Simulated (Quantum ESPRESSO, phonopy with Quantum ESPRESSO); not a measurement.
# RbH (Fm-3m): linear response and finite displacements

Wanted: force constants of RbH (Fm-3m) by two methods.

Program: Quantum ESPRESSO 7.5. Level of theory: DFT LDA, scalar-relativistic, plane waves, PseudoDojo norm-conserving pseudopotentials. Results are calculated unless marked as measured.

This is a report of a sequence of runs, with most program output left out.

The database entry behind the starting cell differs from later determinations by our own check (0.1 to 0.3 % short, probably kX units), so it need not match the best structure at ambient conditions.

### 1. Starting point

The structure is cubic, space group Fm-3m (No. 225). The conventional cell has a = 6.037 Å, b = 6.037 Å, c = 6.037 Å, α = 90.00°, β = 90.00°, γ = 90.00°. Nearest to Rb lie 6 H at 3.02 Å. Nearest to H lie 6 Rb at 3.02 Å. Farther neighbours are not listed.

As a file:

```cif
data_structure
_symmetry_space_group_name_H-M 'P 1'
_symmetry_Int_Tables_number 1
_cell_length_a 4.2688
_cell_length_b 4.2688
_cell_length_c 4.2688
_cell_angle_alpha 60.000
_cell_angle_beta 60.000
_cell_angle_gamma 60.000
_cell_volume 55.01
loop_
_atom_site_label
_atom_site_type_symbol
_atom_site_fract_x
_atom_site_fract_y
_atom_site_fract_z
_atom_site_occupancy
Rb1 Rb 0.00000 0.00000 0.00000 1
H2 H 0.50000 0.50000 0.50000 1
```

### 2. A probe with smearing

Before anything dear is run, a loose run with smearing shows whether this is a metal and how far the cell is from rest.

The input, probe.in:

```
&CONTROL
  calculation = 'scf'
  prefix      = 'x'
  outdir      = './tmp'
  pseudo_dir  = './pseudo'
  tprnfor     = .true.
  tstress     = .true.
  verbosity   = 'high'
/
&SYSTEM
  ibrav       = 2
  celldm(1)   = 11.40827661
  nat         = 2
  ntyp        = 2
  ecutwfc     = 74.0
  occupations = 'smearing'
  smearing    = 'gaussian'
  degauss     = 0.01
/
&ELECTRONS
  conv_thr         = 1.0d-07
  mixing_beta      = 0.7
  electron_maxstep = 100
/
ATOMIC_SPECIES
 Rb     85.4678  Rb.upf
 H       1.0080  H.upf
ATOMIC_POSITIONS crystal
 Rb     0.000000000   0.000000000   0.000000000
 H      0.500000000   0.500000000   0.500000000
K_POINTS automatic
 6 6 6 0 0 0
```

Command:

```sh
> OMP_NUM_THREADS=1 mpirun -n 2 pw.x -nk 2 -in probe.in > probe.out
```

It took 9 s on 2 MPI ranks of Arm Neoverse N1, shared host; 16 s of CPU time.

This step gave:

```yaml
volume_per_atom: 27.50 Å³
pressure: -1.481 GPa
gap_on_the_k_mesh: 2.535 eV
```

A gap of 2.5 eV opens on this mesh, so the crystal is taken as an insulator; the start stands at -1.5 GPa.

### 3. Relaxing the cell and atoms

Frequencies change by per cents with a per cent of volume, so the structure is first brought to rest at this level of theory.

The input, relax.in:

```
&CONTROL
  calculation   = 'vc-relax'
  prefix        = 'x'
  outdir        = './tmp'
  pseudo_dir    = './pseudo'
  tprnfor       = .true.
  tstress       = .true.
  forc_conv_thr = 2.0d-05
  etot_conv_thr = 1.0d-07
  nstep         = 40
/
&SYSTEM
  ibrav       = 2
  celldm(1)   = 11.40827661
  nat         = 2
  ntyp        = 2
  ecutwfc     = 74.0
  occupations = 'fixed'
  nbnd        = 7
/
&ELECTRONS
  conv_thr         = 1.0d-11
  mixing_beta      = 0.7
  electron_maxstep = 100
/
&IONS
/
&CELL
  press_conv_thr = 0.1
/
ATOMIC_SPECIES
 Rb     85.4678  Rb.upf
 H       1.0080  H.upf
ATOMIC_POSITIONS crystal
 Rb     0.000000000   0.000000000   0.000000000
 H      0.500000000   0.500000000   0.500000000
K_POINTS automatic
 6 6 6 0 0 0
```

Command:

```sh
> OMP_NUM_THREADS=1 mpirun -n 2 pw.x -nk 2 -in relax.in > relax.out
```

Elapsed: 79 s, on 2 MPI ranks.

Step by step:

```tsv
step	energy less that of the first step (eV)	largest force (eV/Å)	pressure (GPa)	volume (Å³)
1	0.0000	0.0000	-1.48	55.01
2	-0.0037	0.0000	-1.41	54.59
3	-0.0089	0.0000	-1.30	53.98
4	-0.0159	0.0000	-1.14	53.06
5	-0.0243	0.0000	-0.86	51.71
6	-0.0320	0.0000	-0.37	49.73
7	-0.0336	0.0000	0.04	48.30
8	-0.0336	0.0000	0.00	48.43
9	-0.0336	0.0000	0.00	48.42
10	-0.0333	0.0000	0.00	48.42
```

```tsv
conventional cell, symmetrised	before	after	change
a (Å)	6.037	5.786	-4.2 %
b (Å)	6.037	5.786	-4.2 %
c (Å)	6.037	5.786	-4.2 %
volume (Å³/atom)	27.50	24.21	-12.0 %
```

Final coordinates:

```cif
data_structure
_symmetry_space_group_name_H-M 'P 1'
_symmetry_Int_Tables_number 1
_cell_length_a 4.0913
_cell_length_b 4.0913
_cell_length_c 4.0913
_cell_angle_alpha 60.000
_cell_angle_beta 60.000
_cell_angle_gamma 60.000
_cell_volume 48.42
loop_
_atom_site_label
_atom_site_type_symbol
_atom_site_fract_x
_atom_site_fract_y
_atom_site_fract_z
_atom_site_occupancy
Rb1 Rb 0.00000 0.00000 0.00000 1
H2 H 0.50000 0.50000 0.50000 1
```

The last row of the table of steps is pw.x's closing run on a basis chosen anew for the final cell, so its energy can jump.

Numbers from this step:

| Property | Result |
| --- | --- |
| volume per atom | 24.21 Å³ |
| pressure | -0.003000 GPa |
| gap on the k-mesh | 2.426 eV |

The volume changes by -12.0 % from the cell with which this run began.

### 4. Ground state

The response is built on this ground state, so it is converged far tighter than an energy would need. With a gap, occupations are fixed, which also allows the response to an electric field.

The input, scf.in:

```
&CONTROL
  calculation = 'scf'
  prefix      = 'x'
  outdir      = './tmp'
  pseudo_dir  = './pseudo'
  tprnfor     = .true.
  tstress     = .true.
/
&SYSTEM
  ibrav       = 2
  celldm(1)   = 10.93387634
  nat         = 2
  ntyp        = 2
  ecutwfc     = 74.0
  occupations = 'fixed'
  nbnd        = 7
/
&ELECTRONS
  conv_thr         = 1.0d-12
  mixing_beta      = 0.7
  electron_maxstep = 100
/
ATOMIC_SPECIES
 Rb     85.4678  Rb.upf
 H       1.0080  H.upf
ATOMIC_POSITIONS crystal
 Rb     0.000000000   0.000000000   0.000000000
 H      0.500000000   0.500000000   0.500000000
K_POINTS automatic
 6 6 6 0 0 0
```

Command:

```sh
> OMP_NUM_THREADS=1 mpirun -n 2 pw.x -nk 2 -in scf.in > scf.out
```

It took 11 s on 2 MPI ranks; 20 s of CPU time.

The cell stands at -0.0030 GPa, close enough for phonons.

### 5. Phonons on a q mesh

Linear response treats each wavevector in the unit cell, with no supercell; the 2×2×2 mesh fixes the range of the force constants to be had.

The input, ph.in:

```
phonons
&INPUTPH
  prefix = 'x'
  outdir = './tmp'
  fildyn = 'x.dyn'
  tr2_ph = 1.0d-18
  epsil  = .true.
  ldisp  = .true.
  nq1    = 2
  nq2    = 2
  nq3    = 2
/
```

Command:

```sh
> OMP_NUM_THREADS=1 mpirun -n 2 ph.x -nk 2 -in ph.in > ph.out
```

Elapsed: 9.3 min, on 2 MPI ranks; 17 min of CPU time.

Read from the output:

```
miss of the charge sum rule                                        : 0.001690 e
largest acoustic frequency at the zone centre before the sum rule  : 0.49 cm⁻¹
highest optical zone-centre mode (no LO-TO term)                   : 482.4 cm⁻¹
lowest optical zone-centre mode                                    : 482.4 cm⁻¹
mean high-frequency dielectric constant                            : 3.157
largest Born charge in size (third of the trace)                   : 1.034 e
lowest mode on the q mesh (acoustic ones at the zone centre apart) : 51.11 cm⁻¹
```

Frequencies (cm⁻¹) at each irreducible wavevector; negative means imaginary. Frequencies by wavevector:

```tsv
q (fractions)	star	mode 1	mode 2	mode 3	mode 4	mode 5	mode 6
0 0 0	1	0.49	0.49	0.49	482.4	482.4	482.4
0 0 -0.5	4	57.14	57.14	95.5	557.1	557.1	759.5
0 -0.5 -0.5	3	51.11	51.11	92.28	526.3	526.3	609.5
```

Optical modes; normalised displacements of the dynamical-matrix file. The modes at Γ (shares of kinetic energy by element, %):

```tsv
mode	frequency (cm⁻¹)	symmetry	Rb %	H %
1	482.4	T1u	1	99
2	482.4	T1u	1	99
3	482.4	T1u	1	99
```

Displacements in mode 2 (482.4 cm⁻¹), the largest set to 1:
```
Rb1  0.00  0.00 -0.01
H2  -0.06  0.16  1.00
```

Born charge (rows field, columns displacement), before the sum rule (e), principal values of the symmetric part by kind of site:

```tsv
atom	atoms with these values	low	middle	high	mean
Rb1	1	1.03	1.03	1.03	1.03
H2	1	-1.03	-1.03	-1.03	-1.03
```

In full for Rb1:

```
1.03 0.00 0.00
0.00 1.03 0.00
0.00 0.00 1.03
```

High-frequency dielectric tensor:

```
3.16 0.00 0.00
0.00 3.16 0.00
0.00 0.00 3.16
```

The acoustic modes at Γ come out as far as 0.5 cm⁻¹ from zero, where they should vanish, a small numerical error; the Born charges miss their sum rule by 0.0017 e, which is good.

### 6. Fourier transform to real space

The dynamical matrices of the mesh are Fourier-transformed to force constants in real space, after the long-range dipole part is taken out.

The input, q2r.in:

```
&INPUT
  fildyn = 'x.dyn'
  zasr   = 'simple'
  flfrc  = 'x.fc'
/
```

Command:

```sh
> q2r.x < q2r.in > q2r.out
```

The job ended after 0.57 s (1 thread).

### 7. Interpolated phonon bands

From the force constants any wavevector is cheap; points of the mesh come back as solved, but for the sum rule and, in polar crystals, the LO-TO term at Γ; the rest is interpolation.

The input, matdyn.in:

```
&INPUT
  asr              = 'simple'
  flfrc            = 'x.fc'
  flfrq            = 'x.freq'
  flvec            = 'x.modes'
  q_in_band_form   = .true.
  q_in_cryst_coord = .true.
/
8
  0.0000000   0.0000000   0.0000000  12  ! GAMMA
  0.0000000   0.5000000   0.5000000  12  ! X
  0.0000000   0.6250000   0.3750000   1  ! U
 -0.3750000   0.3750000   0.0000000  12  ! K
  0.0000000   0.0000000   0.0000000  12  ! GAMMA
  0.0000000   0.5000000   0.0000000  12  ! L
 -0.2500000   0.5000000   0.2500000  12  ! W
  0.0000000   0.5000000   0.5000000   1  ! X
```

Command:

```sh
> matdyn.x -in matdyn.in > matdyn.out
```

Run time: 0.58 s. Hardware: 1 thread.

Numbers from this step:

* lowest frequency on the path: 0 cm⁻¹

Matdyn.x, sum rule simple. Phonon branches along the path, in cm⁻¹:

```tsv
point	branch 1	branch 2	branch 3	branch 4	branch 5	branch 6
Γ	0	0	0	482	482	760
halfway	38	38	78	530	530	709
X	51	51	92	526	526	610
halfway	53	59	90	529	548	608
U	56	74	83	534	599	604
jump to K	56	74	83	534	599	604
halfway	47	52	75	520	554	736
Γ	0	0	0	482	482	760
halfway	43	43	67	521	521	760
L	57	57	96	557	557	760
halfway	59	67	88	546	574	688
W	68	75	75	565	586	586
halfway	60	60	88	546	548	606
X	51	51	92	526	526	610
```

All branches are real along the path.

### 8. Density of states

Sums over the zone need many more wavevectors than were solved, so the interpolation is sampled on a dense mesh.

The input, matdyn.in:

```
&INPUT
  asr    = 'simple'
  flfrc  = 'x.fc'
  dos    = .true.
  fldos  = 'x.dos'
  nk1    = 13
  nk2    = 13
  nk3    = 13
  deltaE = 1.0
/
```

Command:

```sh
> matdyn.x -in matdyn.in > matdyn.out
```

Elapsed: 7.3 s, on 1 thread.

This step gave:

```yaml
share_of_modes_beyond_3i_cm_minus1_on_the_dense_interpolated_mesh: 0
zero_point_energy_per_atom: 61.28 meV
heat_capacity_at_300_k: 18.99 J/(mol atoms K)
vibrational_entropy_at_300_k: 30.62 J/(mol atoms K)
```

The phonon density of states has structure finer than the step of the table below, so its rows give means over 20 cm⁻¹, whole bins alone (the curve runs from 0 to 760 cm⁻¹). Peaks (cm⁻¹: height): total 55.0: 0.101, 85.0: 0.0888, 540.0: 0.0637; H 540.0: 0.0636, 750.0: 0.00999; Rb 55.0: 0.101, 85.0: 0.0887.

Tetrahedra. Phonon density of states against wavenumber; means over each step; values in 1/cm⁻¹/cell:

```tsv
wavenumber (cm⁻¹)	total	H	Rb
20	0.00288	2.5e-5	0.00286
40	0.0219	1.2e-4	0.0218
60	0.0733	1.7e-4	0.0731
80	0.0444	6.2e-5	0.0443
100	0.00709	3.8e-6	0.00708
120	0	0	0
140	0	0	0
160	0	0	0
180	0	0	0
200	0	0	0
220	0	0	0
240	0	0	0
260	0	0	0
280	0	0	0
300	0	0	0
320	0	0	0
340	0	0	0
360	0	0	0
380	0	0	0
400	0	0	0
420	0	0	0
440	0	0	0
460	0	0	0
480	2.7e-4	2.7e-4	2.5e-6
500	0.00350	0.00347	2.8e-5
520	0.0108	0.0107	5.1e-5
540	0.0482	0.0481	1.4e-4
560	0.0214	0.0214	4.9e-5
580	0.0148	0.0148	2.9e-5
600	0.00245	0.00245	1.2e-6
620	0.00608	0.00608	0
640	0.00522	0.00521	0
660	0.00544	0.00544	0
680	0.00577	0.00577	1.2e-6
700	0.00638	0.00637	1.0e-5
720	0.00710	0.00708	1.4e-5
740	0.00853	0.00850	2.8e-5
```

Harmonic thermodynamic functions per atom, summed over the density of states scaled to three modes an atom; melting is ignored. Thermodynamic functions:

```tsv
T (K)	F_vib (meV/atom)	S (J/mol-atom/K)	C_V (J/mol-atom/K)
0	61.28	0	0
50	60	6.926	9.369
100	54.34	14.35	11.79
200	34.35	23.61	15.59
300	6.12	30.62	18.99
400	-28.7	36.4	21.04
500	-69	41.23	22.25
600	-113.9	45.36	22.99
700	-162.8	48.94	23.47
800	-215.2	52.1	23.79
900	-270.7	54.91	24.02
1000	-328.9	57.45	24.19
```

At 300 K the heat capacity has reached 76 % of the Dulong-Petit value.

### 9. Modes with the sum rule

A rigid shift of the crystal must cost nothing, but grids and finite bases break this; the acoustic sum rule is imposed before the matrix is diagonalised again. With Born charges the intensities follow, and the static dielectric tensor.

The input, dynmat.in:

```
&INPUT
  fildyn = 'x.dyn1'
  asr    = 'simple'
  lperm  = .true.
/
```

Command:

```sh
> dynmat.x -in dynmat.in > dynmat.out
```

It took 0.52 s on 1 thread.

This step gave:

- mean static dielectric constant: 7.838

Zone-centre frequencies as printed; negative means imaginary. Modes:

```tsv
mode	frequency (cm⁻¹)
1	0
2	0
3	0
4	482.4
5	482.4
6	482.4
```

Degenerate modes summed, no LO-TO term. Lines of the infrared spectrum (strongest = 100):

```tsv
position (cm⁻¹)	lines merged	label	IR intensity, relative
482	3	T1u	100
```

Static dielectric tensor (ions relaxed, fixed cell):

```
7.84 0.00 0.00
0.00 7.84 0.00
0.00 0.00 7.84
```

The rule moves no optical mode by more than 0.1 cm⁻¹.

### 10. Sum rules set otherwise: a sum rule for molecules or wires on a crystal

This rule also removes rotations, which suits wires and not a crystal; it is tried to see the harm.

The input, dynmat.in:

```
&INPUT
  fildyn = 'x.dyn1'
  asr    = 'one-dim'
  lperm  = .true.
/
```

Command:

```sh
> dynmat.x -in dynmat.in > dynmat.out
```

Elapsed: 0.52 s, on 1 thread.

The run ended normally, but on settings that are not sound.

The fault: a sum rule for molecules or wires on a crystal; 1 optical mode is projected out to zero frequency, as if it were a rotation, and the static dielectric tensor is spoilt.

For a crystal the rule has to be 'simple' or 'crystal'.

Zone-centre frequencies as printed; negative means imaginary. Modes:

```tsv
mode	frequency (cm⁻¹)
1	0
2	0
3	0
4	0
5	482.4
6	482.4
```

### 11. Sum rules set otherwise (asr crystal)

The rule can be imposed in more than one way; the choices should agree where the raw error is small.

The input, dynmat.in:

```
&INPUT
  fildyn = 'x.dyn1'
  asr    = 'crystal'
  lperm  = .true.
/
```

Command:

```sh
> dynmat.x -in dynmat.in > dynmat.out
```

Run time: 0.51 s. Hardware: 1 thread.

Numbers from this step:

```
mean static dielectric constant : 7.837
```

Zone-centre frequencies as printed; negative means imaginary. Modes:

```tsv
mode	frequency (cm⁻¹)
1	0
2	0
3	0
4	482.4
5	482.4
6	482.4
```

Against the first rule no mode moves by more than 0.1 cm⁻¹.

### 12. Modes along a direction of q (1 0 0)

A longitudinal polar mode sets up a macroscopic field that stiffens it; the term hangs on the direction from which q goes to zero.

The input, dynmat.in:

```
&INPUT
  fildyn = 'x.dyn1'
  asr    = 'simple'
  q(1)   = 1.0
  q(2)   = 0.0
  q(3)   = 0.0
/
```

Command:

```sh
> dynmat.x -in dynmat.in > dynmat.out
```

Wall time 0.52 s (1 thread).

This step gave:

```yaml
highest_mode_moved_by_the_lo_to_term: 760.2 cm⁻¹
```

Zone-centre frequencies as printed; negative means imaginary. Modes:

```tsv
mode	frequency (cm⁻¹)
1	0
2	0
3	0
4	482.4
5	482.4
6	760.2
```

The field moves one mode, from 482 to 760 cm⁻¹; the others stay.

### 13. The dispersion under another sum rule (asr crystal)

The sum rule corrects the force constants themselves, so it can shift branches at any wavevector, low ones most.

The input, matdyn.in:

```
&INPUT
  asr              = 'crystal'
  flfrc            = 'x.fc'
  flfrq            = 'x.freq'
  flvec            = 'x.modes'
  q_in_band_form   = .true.
  q_in_cryst_coord = .true.
/
8
  0.0000000   0.0000000   0.0000000   8  ! GAMMA
  0.0000000   0.5000000   0.5000000   8  ! X
  0.0000000   0.6250000   0.3750000   1  ! U
 -0.3750000   0.3750000   0.0000000   8  ! K
  0.0000000   0.0000000   0.0000000   8  ! GAMMA
  0.0000000   0.5000000   0.0000000   8  ! L
 -0.2500000   0.5000000   0.2500000   8  ! W
  0.0000000   0.5000000   0.5000000   1  ! X
```

Command:

```sh
> matdyn.x -in matdyn.in > matdyn.out
```

Elapsed: 0.56 s, on 1 thread.

At the labelled points the branches move by no more than 0.2 cm⁻¹.

### 14. Displaced cells

Forces on all atoms of a supercell with one atom moved give a row of the force constants; symmetry keeps the number of cells small.

phonopy's generate_displacements, with the cell and distance of the script printed below, gave the displaced supercells; each was written as a pw.x input.

The input, disp-001.in:

```
&CONTROL
  calculation = 'scf'
  prefix      = 'x'
  outdir      = './tmp'
  pseudo_dir  = './pseudo'
  tprnfor     = .true.
/
&SYSTEM
  ibrav       = 0
  nat         = 16
  ntyp        = 2
  ecutwfc     = 74.0
  occupations = 'fixed'
  nbnd        = 42
/
&ELECTRONS
  conv_thr         = 1.0d-10
  mixing_beta      = 0.7
  electron_maxstep = 100
/
ATOMIC_SPECIES
 Rb     85.4678  Rb.upf
 H       1.0080  H.upf
CELL_PARAMETERS angstrom
    -5.785958187    0.000000000    5.785958187
     0.000000000    5.785958187    5.785958187
    -5.785958187    5.785958187    0.000000000
ATOMIC_POSITIONS crystal
 Rb     0.003666325   0.000000000   0.000000000
 Rb     0.500000000   0.000000000   0.000000000
 Rb     0.000000000   0.500000000   0.000000000
 Rb     0.500000000   0.500000000   0.000000000
 Rb     0.000000000   0.000000000   0.500000000
 Rb     0.500000000   0.000000000   0.500000000
 Rb     0.000000000   0.500000000   0.500000000
 Rb     0.500000000   0.500000000   0.500000000
 H      0.250000000   0.250000000   0.250000000
 H      0.750000000   0.250000000   0.250000000
 H      0.250000000   0.750000000   0.250000000
 H      0.750000000   0.750000000   0.250000000
 H      0.250000000   0.250000000   0.750000000
 H      0.750000000   0.250000000   0.750000000
 H      0.250000000   0.750000000   0.750000000
 H      0.750000000   0.750000000   0.750000000
K_POINTS automatic
 3 3 3 0 0 0
```

Command:

```sh
> OMP_NUM_THREADS=1 pw.x -in disp-001.in > disp-001.out
```

Wall time 10 min (1 thread).

### 15. Displaced cells

disp-002.in, as its differences from disp-001.in of step 14:

```diff
@@ -28,3 +28,3 @@
 ATOMIC_POSITIONS crystal
- Rb     0.003666325   0.000000000   0.000000000
+ Rb     0.000000000   0.000000000   0.000000000
  Rb     0.500000000   0.000000000   0.000000000
@@ -36,3 +36,3 @@
  Rb     0.500000000   0.500000000   0.500000000
- H      0.250000000   0.250000000   0.250000000
+ H      0.253666325   0.250000000   0.250000000
  H      0.750000000   0.250000000   0.250000000
```

Command:

```sh
> OMP_NUM_THREADS=1 pw.x -in disp-002.in > disp-002.out
```

Elapsed: 10 min, on 1 thread.

(Part 1 of 2 ends here.)

[Host names and launcher messages were left out of these logs when they were recorded.]

[Logs are printed without paths, hosts, clocks, repeated set-up lines and the standing remarks that a program may print on its own settings, such as how far it seeks lower states.]

[Hosts, paths, dates, database ids (printed as entryN), source tags and the programs' standing remarks are cut or masked in the printed files.]
